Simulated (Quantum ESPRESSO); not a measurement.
## TePb: electronic free energy of the static lattice less the lowest against volume, fitted and tested on a withheld row

System: TePb, 1 Te and 1 Pb in the cell, space group Fm-3m. From the study “TePb (Fm-3m): modes at Γ and the response to a field”.

Method: DFT LDA, scalar-relativistic, plane waves, GBRV ultrasoft pseudopotentials (Quantum ESPRESSO 7.5). Settings shared by all rows: cutoff 50 Ry, 8×8×8 k-mesh, fixed occupations, SCF threshold 1.00e-12 Ry. Spin-orbit coupling is left out, which can matter for the heavy elements here.

Each row is one run; the cell is scaled evenly and the fractional positions agree within 0.0002.

The table, with one value held back (times on 4 MPI ranks of Arm Neoverse V1, shared host):

| volume (Å³/atom) | electronic free energy of the static lattice less the lowest (meV/atom) | time |
| --- | --- | --- |
| 30.421 | 20.60 | 13 s |
| 31.392 | 4.98 | 13 s |
| 32.363 | 0.00 | 15 s |
| 33.334 | ? | 16 s |
| 34.305 | 15.65 | 20 s |

**Question.** Choose a law, fit it, and give the withheld electronic free energy of the static lattice less the lowest (volume = 33.334 Å³/atom).

**Law.** Energy against volume follows the Birch–Murnaghan form, which is a polynomial in the Eulerian strain: second order (which fixes B′ at 4), a parabola in t = (V/32.363)^(−2/3) − 1. In symbols, E = c0 + c1 t + c2 t², with electronic free energy of the static lattice less the lowest in meV/atom.

**Fit.** Least squares on 4 rows gives c0 = -0.037255, c1 = 16.3184 and c2 = 11236.8.

| volume (Å³/atom) | t | computed | fit | computed − fit |
| --- | --- | --- | --- | --- |
| 30.421 | 0.042118 | 20.60 | 20.583 | 0.017 |
| 31.392 | 0.020516 | 4.98 | 5.027 | -0.047 |
| 32.363 | 0 | 0.00 | -0.037 | 0.037 |
| 34.305 | -0.038105 | 15.65 | 15.657 | -0.007 |

The slope vanishes at t = -7.26e-4, so the minimum lies at V = 32.363 × (1 + t)^(−3/2) = 32.4 Å³/atom. There B = V d²E/dV² = (4/9)(1 + t)² (d²E/dt²) / V = 49.3 GPa.

**Prediction.** At volume = 33.334 Å³/atom, t = -0.019515, so the law predicts 3.924 meV/atom. The computed value is 4.03 meV/atom, 0.106 above the prediction. The row lies between fitted rows, so this is an interpolation.

[Hosts, paths, dates, database ids (printed as entryN), source tags and the programs' standing remarks are cut or masked in the printed files.]
